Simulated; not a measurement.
# Calculated records

Some values are withheld and marked by numbers in brackets.

```cif
data_sis2
_symmetry_space_group_name_H-M 'P 1'
_symmetry_Int_Tables_number 1
_cell_length_a 8.1058
_cell_length_b 5.9972
_cell_length_c 18.0192
_cell_angle_alpha 90.000
_cell_angle_beta 90.000
_cell_angle_gamma 90.000
_cell_volume 875.94
loop_
_atom_site_label
_atom_site_type_symbol
_atom_site_fract_x
_atom_site_fract_y
_atom_site_fract_z
_atom_site_occupancy
S1 S 0.35143 0.64804 0.58010 1
S2 S 0.14857 0.14804 0.58010 1
S3 S 0.90270 0.69623 0.57840 1
S4 S 0.59730 0.19623 0.57840 1
Si5 Si 0.13710 0.81208 0.53803 1
Si6 Si 0.36290 0.31208 0.53803 1
Si7 Si 0.63710 0.15652 0.46197 1
Si8 Si 0.86290 0.65652 0.46197 1
S9 S 0.40270 0.27237 0.42160 1
S10 S 0.09730 0.77237 0.42160 1
S11 S 0.85143 0.32056 0.41990 1
S12 S 0.64857 0.82056 0.41990 1
_calc_subject 'Bands by layer and vacuum level of monolayer SiS2, strain +2 %'
_calc_method 'DFT, PBEsol, plane-wave PAW, scalar-relativistic; PAW set soft_1'
_calc_program 'unnamed code'
_calc_settings_of_one_run 'cutoff 420 eV, 4×6×1 k-mesh, Fermi-Dirac occupations, smearing width 0.02 eV, photon energies (21.2, 100, 600, 1486.7, 8047.8) eV, gaussian fwhm 0.1 eV, lorentzian fwhm at zero 0.1 eV, lorentzian slope 0.03 eV per eV, sample temperature 20 K, light unpolarised, analyser angle 60 deg from the beam (unpolarised) or the polarisation (linear), emission gaussian fwhm 0.5 eV, emission angle 60 deg from the normal, DOS method Gaussian, spectral half width 0.1 eV, supercell matrix ([1, 0, 0], [0, 1, 0], [0, 0, 1]), primitive lattice ([8.105793, 0.0, 0.0], [0.0, 5.997163, 0.0], [0.0, 0.0, 18.019175]) Å, paw, PAW set soft 1'
_calc_cost '2 runs, 2.6 min in all on 4 threads of Intel Xeon at 2.50GHz (Skylake/Cascade Lake), shared host (the runs of this entry)'
_calc_notes 'The program’s warnings: xc potential rough in thin density. The affinity uses the Kohn–Sham gap, which is too small, so the true affinity is lower and the true ionisation potential usually higher.'
_calc_ionisation_potential '[1]'
_calc_electron_affinity_kohn_sham '[2]'
```

**Question.** What are the withheld values?

[1] ionisation potential (SiS2): 6.62 eV. The valence top of monolayer SiS2, strain +2 % lies 6.62 eV below the vacuum and the lowest empty level 3.32 eV.
[2] electron affinity (Kohn–Sham) (SiS2): 3.32 eV. The valence top of monolayer SiS2, strain +2 % lies 6.62 eV below the vacuum and the lowest empty level 3.32 eV.

[Logs are printed without paths, hosts, clocks, repeated set-up lines and the standing remarks that a program may print on its own settings, such as how far it seeks lower states.]

[Hosts, paths, dates, database ids (printed as entryN), source tags and the programs' standing remarks are cut or masked in the printed files.]

[Maps of the electrostatic potential energy from the program leave out the sawtooth potential of an applied field or a dipole correction, so their vacuum need not be flat; work functions include it.]
